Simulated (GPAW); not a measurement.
# KGeF3 (model structure): convergence and level of theory in optics

Settings are changed, step by step, from a base run on KGeF3 (model structure). The structure is a model built here, which may or may not match a known phase. It was built so: All Pb replaced by Ge and Rb replaced by K in the Pm-3m structure of RbPbF3. The cell given below was relaxed beforehand with the unnamed code.

Main program and level: GPAW 26.7.0; DFT, LDA, plane-wave PAW (GPAW data sets), scalar-relativistic, RPA, optical limit.

### 1. The structure

Symmetry: Pm-3m, No. 221, cubic system. Conventional cell: a = 4.303 Å, b = 4.303 Å, c = 4.303 Å, α = 90.00°, β = 90.00°, γ = 90.00°. Nearest to Ge lie 6 F at 2.15 Å. Nearest to K lie 12 F at 3.04 Å. F has 2 Ge at 2.15 Å and 4 K at 3.04 Å nearest. All Pb replaced by Ge and Rb replaced by K in the Pm-3m structure of RbPbF3. Farther neighbours and most contacts between anions are not listed.

Structure file:

```cif
data_structure
_symmetry_space_group_name_H-M 'P 1'
_symmetry_Int_Tables_number 1
_cell_length_a 4.3029
_cell_length_b 4.3029
_cell_length_c 4.3029
_cell_angle_alpha 90.000
_cell_angle_beta 90.000
_cell_angle_gamma 90.000
_cell_volume 79.67
loop_
_atom_site_label
_atom_site_type_symbol
_atom_site_fract_x
_atom_site_fract_y
_atom_site_fract_z
_atom_site_occupancy
Ge1 Ge 0.50000 0.50000 0.50000 1
K2 K 0.00000 0.00000 0.00000 1
F3 F 0.50000 0.50000 0.00000 1
F4 F 0.50000 0.00000 0.50000 1
F5 F 0.00000 0.50000 0.50000 1
```

### 2. Ground state

First the ground state: is it a metal or has it a gap?

This step: DFT, LDA, plane-wave PAW (GPAW data sets), scalar-relativistic, ground state (GPAW 26.7.0).

File gs.py:

```python
from ase import Atoms
from ase.dft.bandgap import bandgap
from gpaw import GPAW, PW, FermiDirac

atoms = Atoms(['Ge', 'K', 'F', 'F', 'F'],
              cell=[[4.30288604, 0.00000000, 0.00000000],
                    [0.00000000, 4.30288604, 0.00000000],
                    [0.00000000, 0.00000000, 4.30288604]],
              scaled_positions=[[0.50000000, 0.50000000, 0.50000000],
                                [0.00000000, 0.00000000, 0.00000000],
                                [0.50000000, 0.50000000, 0.00000000],
                                [0.50000000, 0.00000000, 0.50000000],
                                [0.00000000, 0.50000000, 0.50000000]],
              pbc=[True, True, True])
atoms.calc = GPAW(mode=PW(400), xc='LDA', kpts={'size': (5, 5, 5), 'gamma': True},
                  occupations=FermiDirac(0.05), maxiter=150, txt='gs.txt')
print('energy (eV)', atoms.get_potential_energy())
print('Fermi level (eV)', atoms.calc.get_fermi_level())
print('valence electrons', atoms.calc.get_number_of_electrons())
print('gap (eV)', bandgap(atoms.calc, output=None)[0])
print('direct gap (eV)', bandgap(atoms.calc, direct=True, output=None)[0])
atoms.calc.write('gs.gpw')
```

Launch:

```sh
$ OMP_NUM_THREADS=1 python gs.py
```

Numbers of over 12 decimals in the logs are rounded to 6 here.

Output:

```text
__  _  _
 | _ |_)|_||  |
 |__||  | ||/\| - 26.7.0

Versions:
  Python: 3.12.14
  ASE:    3.29.0
  Numpy:  2.5.5
  Scipy:  1.18.1
  Libxc:  7.0.0

Input parameters:
  mode=PW(ecut=400.0),
  kpts=MonkhorstPack(size=(5, 5, 5), gamma=True),
  maxiter=150,
  occupations=Occupations(name='fermi-dirac', width=0.05, fixmagmom=False),
  xc=XC(name='LDA')

Diagonalizing LCAO Hamiltonian
Converting LCAO to pw mode
[...]
|          9 |        -3.539 |     2.000 |
|         10 |        -1.825 |     2.000 |
[...]
|         19 |        10.396 |     0.000 |
|         20 |        10.396 |     0.000 |

Gap: 2.661 eV
Transition (v -> c):
  (s=0, k=9, n=16, [0.40, 0.40, 0.40]) -> (s=0, k=9, n=17, [0.40, 0.40, 0.40])
No difference between direct/indirect transitions

--- standard output ---
energy (eV) -21.782361
Fermi level (eV) 5.047684
valence electrons 34.0
gap (eV) 2.661409
direct gap (eV) 2.661409
[key lines of the parts left out:]
Converged in 9 steps
Free energy:     -21.782361
dipole moment: (-28.572709, -28.572709, -28.572709)  # |e|*Ang
```

Run time: 8.4 s. Hardware: 1 thread of Arm Neoverse N1, shared host; peak memory 0.14 GiB.

Numbers from this step:

* energy: -21.78 eV
* Fermi energy: 5.048 eV
* gap on the k-mesh: 2.661 eV
* direct gap on the mesh: 2.661 eV
* electrons: 34

There is a gap, 2.66 eV on this mesh (points off the mesh can give less), so no carriers' term is needed.

### 3. Bands for the response

At the fixed density, many empty bands are solved on the mesh of the response, since the spectrum sums over them.

This step: DFT, LDA, plane-wave PAW (GPAW data sets), scalar-relativistic, bands at fixed density (GPAW 26.7.0).

File nscf.py:

```python
from ase.dft.bandgap import bandgap
from gpaw import GPAW, FermiDirac

calc = GPAW('gs.gpw').fixed_density(kpts={'size': (6, 6, 6), 'gamma': True}, nbands=47, convergence={'bands': 41},
                                    occupations=FermiDirac(0.001), txt='nscf.txt')
print('gap (eV)', bandgap(calc, output=None)[0])
print('direct gap (eV)', bandgap(calc, direct=True, output=None)[0])
calc.write('full.gpw', mode='all')
```

Launch:

```sh
$ OMP_NUM_THREADS=1 python nscf.py
```

Output:

```text
Diagonalizing LCAO Hamiltonian
Converting LCAO to pw mode
convergence criteria:
- Maximum integral of absolute [eigenst]ate change: 4e-08 eV^2 / valence electron
maximum number of iterations: 150

SCF iterations
|iter     |      energy | eigst |  dens |
|iter:   1||             | +3.12 |       |
|iter:   2||             | +1.87 |       |
|iter:   3||             | +0.80 |       |
[...]
|iter:  10||             | -6.46 |       |
|iter:  11||             | -7.26 |       |
|iter:  12||             | -7.83c|       |
SCF steps: 12
  __  _  _
 | _ |_)|_||  |
 |__||  | ||/\| - 26.7.0

Versions:
  Python: 3.12.14
  ASE:    3.29.0
  Numpy:  2.5.5
  Scipy:  1.18.1
  Libxc:  7.0.0

Input parameters:
  mode=PW(ecut=400.0),
  convergence={'bands': 41},
  gpts=array([20, 20, 20]),
  kpts=MonkhorstPack(size=(6, 6, 6), gamma=True),
  maxiter=150,
  nbands=47,
  occupations=Occupations(name='fermi-dirac', width=0.001, fixmagmom=False),
  parallel={},
  xc=XC(name='LDA')

--- standard output ---
gap (eV) 1.419922
direct gap (eV) 1.419922
```

The job ended after 37 s (1 thread; peak memory 0.17 GiB).

Numbers from this step:

- gap on the k-mesh: 1.420 eV
- direct gap on the mesh: 1.420 eV

### 4. Dielectric function, RPA

Local fields let the induced charge screen the field inside the cell, which as a rule lowers ε, most along directions where the density is uneven.

This step: DFT, LDA, plane-wave PAW (GPAW data sets), scalar-relativistic, RPA, optical limit (GPAW 26.7.0).

File df.py:

```python
from gpaw.response.df import DielectricFunction

df = DielectricFunction('full.gpw', frequencies={'type': 'nonlinear', 'domega0': 0.03, 'omega2': 8},
                        ecut=30,
                        eta=0.15,
                        nbands=41,
                        txt='df.txt')
for direction in ['x']:
    df.get_dielectric_function(xc='RPA', direction=direction, filename=f'df_{direction}.csv')
```

Launch:

```sh
$ OMP_NUM_THREADS=1 python df.py
```

Output:

```text
Using integrator: PointIntegrator
NonLinearFrequencyDescriptor(from 0.000 to 52.232 eV, 471 points)
Nonperiodic BCs:  [False False False]
Using integrator: PointIntegrator
NonLinearFrequencyDescriptor(from 0.000 to 52.232 eV, 471 points)
Nonperiodic BCs:  [False False False]

Calculating chi0 body with:
    Ground state adapter containing:
    Number of spins: 1
    Number of kpoints: 216
    Number of irreducible kpoints: 20
    Number of completely occupied states: 17
    Number of partially occupied states: 17

    Linear response parametrization:
    q_c: [0.0, 0.0, 0.0]
[...]
Calculating chi0 optical extensions with:
    Ground state adapter containing:
    Number of spins: 1
    Number of kpoints: 216
    Number of irreducible kpoints: 20
    Number of completely occupied states: 17
    Number of partially occupied states: 17

    Linear response parametrization:
    Number of frequency points: 471
    Planewave cutoff: 30.0
    Number of bands: 41
    Number of planewaves: 27
    Broadening (eta): 0.15
Integrating chi0 head and wings.

Symmetries of q_c:
    Direct symmetries (Uq -> q): 48
    Indirect symmetries (TUq -> q): 0
In total 48 allowed symmetries.

20 groups of equivalent kpoints. 90.740741% reduction.

Integral kind: spectral function wings
```

Wall time 8.5 s (1 thread); peak memory 0.24 GiB.

Numbers from this step:

| Quantity | Value |
| --- | --- |
| electronic dielectric constant ε∞, mean over x, y and z (by symmetry where fewer were run) | 4.243 |

The Im ε, E ∥ x has structure finer than the step of the table below, so its rows give means over 0.5 eV, whole bins alone (the curve runs from 0 to 15.0 eV). Peaks (eV: height): 1.42: 1.80, 2.24: 3.17, 3.14: 3.00, 3.81: 4.22, 4.61: 2.98, 8.33: 3.06, 9.75: 2.17.

Sum at mesh points, not converged in k; values under the direct gap are tails of Lorentzian lines. Table of Im ε, E ∥ x by photon energy; means over each step:

| photon energy (eV) | Im ε, E ∥ x |
| --- | --- |
| 0.5 | 0.0663 |
| 1.0 | 0.322 |
| 1.5 | 1.19 |
| 2.0 | 1.54 |
| 2.5 | 1.58 |
| 3.0 | 2.63 |
| 3.5 | 2.62 |
| 4.0 | 3.27 |
| 4.5 | 2.52 |
| 5.0 | 2.49 |
| 5.5 | 1.53 |
| 6.0 | 1.37 |
| 6.5 | 0.646 |
| 7.0 | 0.728 |
| 7.5 | 1.25 |
| 8.0 | 2.12 |
| 8.5 | 2.57 |
| 9.0 | 1.62 |
| 9.5 | 1.70 |
| 10.0 | 1.43 |
| 10.5 | 0.811 |
| 11.0 | 0.954 |
| 11.5 | 1.09 |
| 12.0 | 1.45 |
| 12.5 | 1.45 |
| 13.0 | 1.39 |
| 13.5 | 1.29 |
| 14.0 | 1.07 |
| 14.5 | 0.996 |

### 5. Local-field cutoff, 100 eV

Local fields come from the short-wavelength part of the response; the cutoff sets how many plane waves describe it.

df.py: that of step 4 with these lines changed.

```diff
@@ -3,3 +3,3 @@
 df = DielectricFunction('full.gpw', frequencies={'type': 'nonlinear', 'domega0': 0.03, 'omega2': 8},
-                        ecut=30,
+                        ecut=100,
                         eta=0.15,
```

Launch:

```sh
$ OMP_NUM_THREADS=1 python df.py
```

Output:

```text
Using integrator: PointIntegrator
NonLinearFrequencyDescriptor(from 0.000 to 52.232 eV, 471 points)
Nonperiodic BCs:  [False False False]
Using integrator: PointIntegrator
NonLinearFrequencyDescriptor(from 0.000 to 52.232 eV, 471 points)
Nonperiodic BCs:  [False False False]

Calculating chi0 body with:
    Ground state adapter containing:
    Number of spins: 1
    Number of kpoints: 216
    Number of irreducible kpoints: 20
    Number of completely occupied states: 17
    Number of partially occupied states: 17

    Linear response parametrization:
    q_c: [0.0, 0.0, 0.0]
[...]
Calculating chi0 optical extensions with:
    Ground state adapter containing:
    Number of spins: 1
    Number of kpoints: 216
    Number of irreducible kpoints: 20
    Number of completely occupied states: 17
    Number of partially occupied states: 17

    Linear response parametrization:
    Number of frequency points: 471
    Planewave cutoff: 100.0
    Number of bands: 41
    Number of planewaves: 179
    Broadening (eta): 0.15
Integrating chi0 head and wings.

Symmetries of q_c:
    Direct symmetries (Uq -> q): 48
    Indirect symmetries (TUq -> q): 0
In total 48 allowed symmetries.

20 groups of equivalent kpoints. 90.740741% reduction.

Integral kind: spectral function wings
```

Run time: 24 s. Hardware: 1 thread; peak memory 0.91 GiB.

Numbers from this step:

| Item | Value |
| --- | --- |
| electronic dielectric constant ε∞, mean over x, y and z (by symmetry where fewer were run) | 4.103 |

The Im ε has structure finer than the step of the table below, so its rows give means over 0.5 eV, whole bins alone (the curve runs from 0 to 15.0 eV). Peaks (eV: height): base run 1.42: 1.80, 2.24: 3.17, 3.14: 3.00, 3.81: 4.22, 4.61: 2.98, 8.33: 3.06, 9.75: 2.17; local-field cutoff, 100 eV 1.42: 1.73, 2.24: 3.03, 3.18: 2.82, 3.81: 3.98, 4.61: 2.81, 8.39: 2.95, 9.75: 2.25.

The runs together. The Im ε by photon energy; means over each step:

```csv
photon energy (eV),base run,"local-field cutoff, 100 eV"
0.5,0.0663,0.0634
1.0,0.322,0.309
1.5,1.19,1.15
2.0,1.54,1.46
2.5,1.58,1.51
3.0,2.63,2.46
3.5,2.62,2.44
4.0,3.27,3.10
4.5,2.52,2.38
5.0,2.49,2.39
5.5,1.53,1.52
6.0,1.37,1.35
6.5,0.646,0.631
7.0,0.728,0.651
7.5,1.25,1.12
8.0,2.12,1.96
8.5,2.57,2.56
9.0,1.62,1.64
9.5,1.70,1.71
10.0,1.43,1.53
10.5,0.811,0.841
11.0,0.954,0.951
11.5,1.09,1.07
12.0,1.45,1.41
12.5,1.45,1.37
13.0,1.39,1.30
13.5,1.29,1.20
14.0,1.07,0.988
14.5,0.996,0.874
```

ε∞ goes from 4.24 to 4.10, at 1.3 times the base run's time with the bands' step included (this step alone took 24 s, against 8.5 s).

### 6. Tetrahedron sum

Another way to do the sum over the zone.

df.py: that of step 5 with these lines changed.

```diff
@@ -3,5 +3,6 @@
 df = DielectricFunction('full.gpw', frequencies={'type': 'nonlinear', 'domega0': 0.03, 'omega2': 8},
-                        ecut=100,
+                        ecut=30,
                         eta=0.15,
                         nbands=41,
+                        integrationmode='tetrahedron integration',
                         txt='df.txt')
```

Launch:

```sh
$ OMP_NUM_THREADS=1 python df.py
```

Output:

```text
Using integrator: TetrahedronIntegrator
NonLinearFrequencyDescriptor(from 0.000 to 52.232 eV, 471 points)
Nonperiodic BCs:  [False False False]
Using integrator: TetrahedronIntegrator
NonLinearFrequencyDescriptor(from 0.000 to 52.232 eV, 471 points)
Nonperiodic BCs:  [False False False]

Calculating chi0 body with:
    Ground state adapter containing:
    Number of spins: 1
    Number of kpoints: 216
    Number of irreducible kpoints: 20
    Number of completely occupied states: 17
    Number of partially occupied states: 17

    Linear response parametrization:
[...]
20 groups of equivalent kpoints. 90.740741% reduction.

Calculating chi0 optical extensions with:
    Ground state adapter containing:
    Number of spins: 1
    Number of kpoints: 216
    Number of irreducible kpoints: 20
    Number of completely occupied states: 17
    Number of partially occupied states: 17

    Linear response parametrization:
    Number of frequency points: 471
    Planewave cutoff: 30.0
    Number of bands: 41
    Number of planewaves: 27
    Broadening (eta): 0.15
Integrating chi0 head and wings.

Symmetries of q_c:
    Direct symmetries (Uq -> q): 48
    Indirect symmetries (TUq -> q): 0
In total 48 allowed symmetries.

20 groups of equivalent kpoints. 90.740741% reduction.
```

Elapsed: 11 s, on 1 thread; peak memory 0.25 GiB.

Numbers from this step:

| Quantity | Value |
| --- | --- |
| electronic dielectric constant ε∞, mean over x, y and z (by symmetry where fewer were run) | 4.033 |

The tetrahedron sum gives smoother curves; where it departs from the point sum, at least one of the two isn't converged on this mesh.

The Im ε has structure finer than the step of the table below, so its rows give means over 0.5 eV, whole bins alone (the curve runs from 0 to 15.0 eV). Peaks (eV: height): base run 1.42: 1.80, 2.24: 3.17, 3.14: 3.00, 3.81: 4.22, 4.61: 2.98, 8.33: 3.06, 9.75: 2.17; tetrahedron sum 4.20: 3.50, 8.52: 2.81, 12.26: 1.61.

The runs together. Im ε against photon energy; means over each step:

| photon energy (eV) | base run | tetrahedron sum |
| --- | --- | --- |
| 0.5 | 0.0663 | 0.0304 |
| 1.0 | 0.322 | 0.0786 |
| 1.5 | 1.19 | 0.259 |
| 2.0 | 1.54 | 0.936 |
| 2.5 | 1.58 | 1.81 |
| 3.0 | 2.63 | 2.37 |
| 3.5 | 2.62 | 2.87 |
| 4.0 | 3.27 | 3.41 |
| 4.5 | 2.52 | 3.42 |
| 5.0 | 2.49 | 3.04 |
| 5.5 | 1.53 | 2.12 |
| 6.0 | 1.37 | 1.32 |
| 6.5 | 0.646 | 0.868 |
| 7.0 | 0.728 | 0.817 |
| 7.5 | 1.25 | 1.22 |
| 8.0 | 2.12 | 2.06 |
| 8.5 | 2.57 | 2.69 |
| 9.0 | 1.62 | 1.92 |
| 9.5 | 1.70 | 1.53 |
| 10.0 | 1.43 | 1.41 |
| 10.5 | 0.811 | 1.09 |
| 11.0 | 0.954 | 0.962 |
| 11.5 | 1.09 | 1.04 |
| 12.0 | 1.45 | 1.42 |
| 12.5 | 1.45 | 1.54 |
| 13.0 | 1.39 | 1.42 |
| 13.5 | 1.29 | 1.27 |
| 14.0 | 1.07 | 1.00 |
| 14.5 | 0.996 | 1.01 |

ε∞ goes from 4.24 to 4.03, at about the same cost with the bands' step included (this step alone took 11 s, against 8.5 s).

### 7. Bootstrap kernel with scissors of 1 eV

The bootstrap kernel takes its long-range strength from the dielectric function itself, with no typed parameter.

This step: DFT, LDA, plane-wave PAW (GPAW data sets), scalar-relativistic, linear-response TDDFT with the bootstrap kernel, optical limit (GPAW 26.7.0).

File df.py:

```python
from gpaw.response.df import DielectricFunction

df = DielectricFunction('full.gpw', frequencies={'type': 'nonlinear', 'domega0': 0.03, 'omega2': 8},
                        ecut=30,
                        eta=0.15,
                        nbands=41,
                        eshift=1,
                        txt='df.txt')
for direction in ['x']:
    df.get_dielectric_function(xc='Bootstrap', direction=direction, filename=f'df_{direction}.csv')
```

Launch:

```sh
$ OMP_NUM_THREADS=1 python df.py
```

Output:

```text
Using integrator: PointIntegrator
NonLinearFrequencyDescriptor(from 0.000 to 52.232 eV, 471 points)
Nonperiodic BCs:  [False False False]
Using integrator: PointIntegrator
NonLinearFrequencyDescriptor(from 0.000 to 52.232 eV, 471 points)
Nonperiodic BCs:  [False False False]

Calculating chi0 body with:
    Ground state adapter containing:
    Number of spins: 1
    Number of kpoints: 216
    Number of irreducible kpoints: 20
    Number of completely occupied states: 17
    Number of partially occupied states: 17

    Linear response parametrization:
    q_c: [0.0, 0.0, 0.0]
[...]
Calculating chi0 optical extensions with:
    Ground state adapter containing:
    Number of spins: 1
    Number of kpoints: 216
    Number of irreducible kpoints: 20
    Number of completely occupied states: 17
    Number of partially occupied states: 17

    Linear response parametrization:
    Number of frequency points: 471
    Planewave cutoff: 30.0
    Number of bands: 41
    Number of planewaves: 27
    Broadening (eta): 0.15
Integrating chi0 head and wings.

Symmetries of q_c:
    Direct symmetries (Uq -> q): 48
    Indirect symmetries (TUq -> q): 0
In total 48 allowed symmetries.

20 groups of equivalent kpoints. 90.740741% reduction.

Integral kind: spectral function wings
```

Elapsed: 8.5 s, on 1 thread; peak memory 0.24 GiB.

This step gave:

- electronic dielectric constant ε∞, mean over x, y and z (by symmetry where fewer were run): 4.348

[end of part 1 of 2]

[Machine, clock and banner lines and Python warnings are left out of the logs.]

[Logs are printed without paths, hosts, clocks, repeated set-up lines and the standing remarks that a program may print on its own settings, such as how far it seeks lower states.]

[Hosts, paths, dates, database ids (printed as entryN), source tags and the programs' standing remarks are cut or masked in the printed files.]
